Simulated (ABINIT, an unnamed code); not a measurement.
Records of electronic-structure calculations.

## InSb (F-43m): zone-centre phonons

Symmetry: F-43m, No. 216, cubic system. Conventional cell: a = 6.345 Å, b = 6.345 Å, c = 6.345 Å, α = 90.00°, β = 90.00°, γ = 90.00°. Nearest to In lie 4 Sb at 2.75 Å. Nearest to Sb lie 4 In at 2.75 Å. Farther neighbours are not listed.

```xyz
2
Lattice="0.0000 3.1723 3.1723 3.1723 0.0000 3.1723 3.1723 3.1723 0.0000" Properties=species:S:1:pos:R:3 pbc="T T T"
In    0.0000    0.0000    0.0000
Sb    1.5862    1.5862    1.5862
```

* method: DFT LDA, scalar-relativistic, plane waves, HGH norm-conserving pseudopotentials
* program: ABINIT 10.8.3
* settings of one run: cutoff 20 Ha, 8×8×8 k-mesh, nonlocal form spherical harmonics, Gaussian occupations, smearing width 0.01 Ha, q point (0, 0, 0), tolvrs 1.00e-10
* notes: The program’s warnings: Pseudopotential file pspxc: 1, not equal TO input ixc: 7 
. These are harmonic frequencies at zero temperature: anharmonic shifts and linewidths and thermal expansion are left out. Spin-orbit coupling is left out, which can matter for the heavy elements here. The HGH files keep few electrons and have no core correction, which is cheap but rough for In and Sb. In a metal the frequencies hang on the k mesh and the smearing, most of all near Kohn anomalies.
* space group after relaxation: F-43m
* volume per atom: 31.9 Å³
* gap on the k-mesh: 0.230 eV
* highest optical zone-centre mode (no LO-TO term): 182.0 cm⁻¹
* imaginary optical modes at the zone centre (no q mesh in this session): none

At the LDA level the optical modes of InSb (F-43m) at the zone centre lie at 182 cm⁻¹. A gap of 0.23 eV stands on the final mesh although smearing was kept, so ε∞, Born charges and the LO-TO term are missing.

Measured cost of this study's runs, whether or not they are used above (LDA, InSb, 2 atoms), on shared hosts:

| program | run | k-mesh | cutoff | hardware | wall time |
| --- | --- | --- | --- | --- | --- |
| unnamed code | SCF | 6×6×6 | 1142.9 eV | 2 threads of Arm Neoverse V2 | 3.5 s |
| unnamed code | cell relaxation | 8×8×8 | 1142.9 eV | 2 threads of Arm Neoverse V2 | 30 s |

Each time is that of one step. Some steps read the files of earlier runs, which need not all be listed here.

[Host names and launcher messages were left out of these logs when they were recorded.]

[Logs are printed without paths, hosts, clocks, repeated set-up lines and the standing remarks that a program may print on its own settings, such as how far it seeks lower states.]

[Hosts, paths, dates, database ids (printed as entryN), source tags and the programs' standing remarks are cut or masked in the printed files.]
